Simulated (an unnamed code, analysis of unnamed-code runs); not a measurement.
Records of electronic-structure calculations.

```
! title: CsBr (Pm-3m), nudged elastic band: F_i hop between interstitial places (q = 0)
! method: plane-wave PAW DFT, PBE; relaxation of all atoms of a defect supercell (and 2 further levels or steps)
! program: unnamed code
! settings of one run: cutoff 420 eV, 1×1×1 k-mesh, hop length ideal 1.55085 Å
! cost: 5 runs, 24 min in all on 4 threads of Arm Neoverse V1, shared host (the runs of this entry)
! notes: The run is spin-polarised, with a total moment of 1.00 μB a cell (absolute 1.08). One k-point samples the zone, so gaps and level spacings can miss the band edges. Keep in mind: sampling at the zone centre alone can move energies of charged and open-shell states by tenths of an eV or more in cells of this size; PBE makes the gap too small and tends to spread out bound carriers; spin–orbit coupling, which can matter with heavy atoms, is left out.
! barrier forward: 0.35 eV
! barrier backward: 0.35 eV
! end less start: 0.00 eV
! hop length: 2.34 Å
! band iterations, as the log counts them: 4
CELL_PARAMETERS angstrom
0.00000 8.77294 8.77294
8.77294 0.00000 8.77294
8.77294 8.77294 0.00000
ATOMIC_POSITIONS crystal
Cs 0.00078 0.99637 0.99498
Cs 0.24795 0.24356 0.25272
Br 0.11494 0.11056 0.13545
Br 0.37815 0.37376 0.37225
Cs 0.00083 0.99639 0.50424
Cs 0.24797 0.24350 0.75214
Br 0.12423 0.11985 0.62615
Br 0.35227 0.34785 0.89811
Cs 0.99766 0.49384 0.00242
Cs 0.25542 0.74177 0.24957
Br 0.12713 0.62132 0.12326
Br 0.37803 0.87036 0.37562
Cs 0.01890 0.48587 0.49581
Cs 0.26262 0.73470 0.74957
Br 0.12715 0.62132 0.62466
Br 0.37802 0.87037 0.87237
Cs 0.49827 0.99323 0.00243
Cs 0.74616 0.25102 0.24961
Br 0.62573 0.12275 0.12323
Br 0.87474 0.37364 0.37564
Cs 0.49028 0.01451 0.49578
Cs 0.73905 0.25831 0.74953
Br 0.62573 0.12276 0.62466
Br 0.87476 0.37363 0.87236
Cs 0.50085 0.49650 0.98778
Cs 0.75457 0.75017 0.23150
Br 0.62424 0.61984 0.12614
Br 0.86690 0.86250 0.38349
Cs 0.50082 0.49649 0.51135
Cs 0.75459 0.75023 0.76008
Br 0.67529 0.67092 0.57510
Br 0.87815 0.87374 0.87225
F 0.53022 0.52594 0.72018
```

[Logs are printed without paths, hosts, clocks, repeated set-up lines and the standing remarks that a program may print on its own settings, such as how far it seeks lower states.]

[Hosts, paths, dates, database ids (printed as entryN), source tags and the programs' standing remarks are cut or masked in the printed files.]
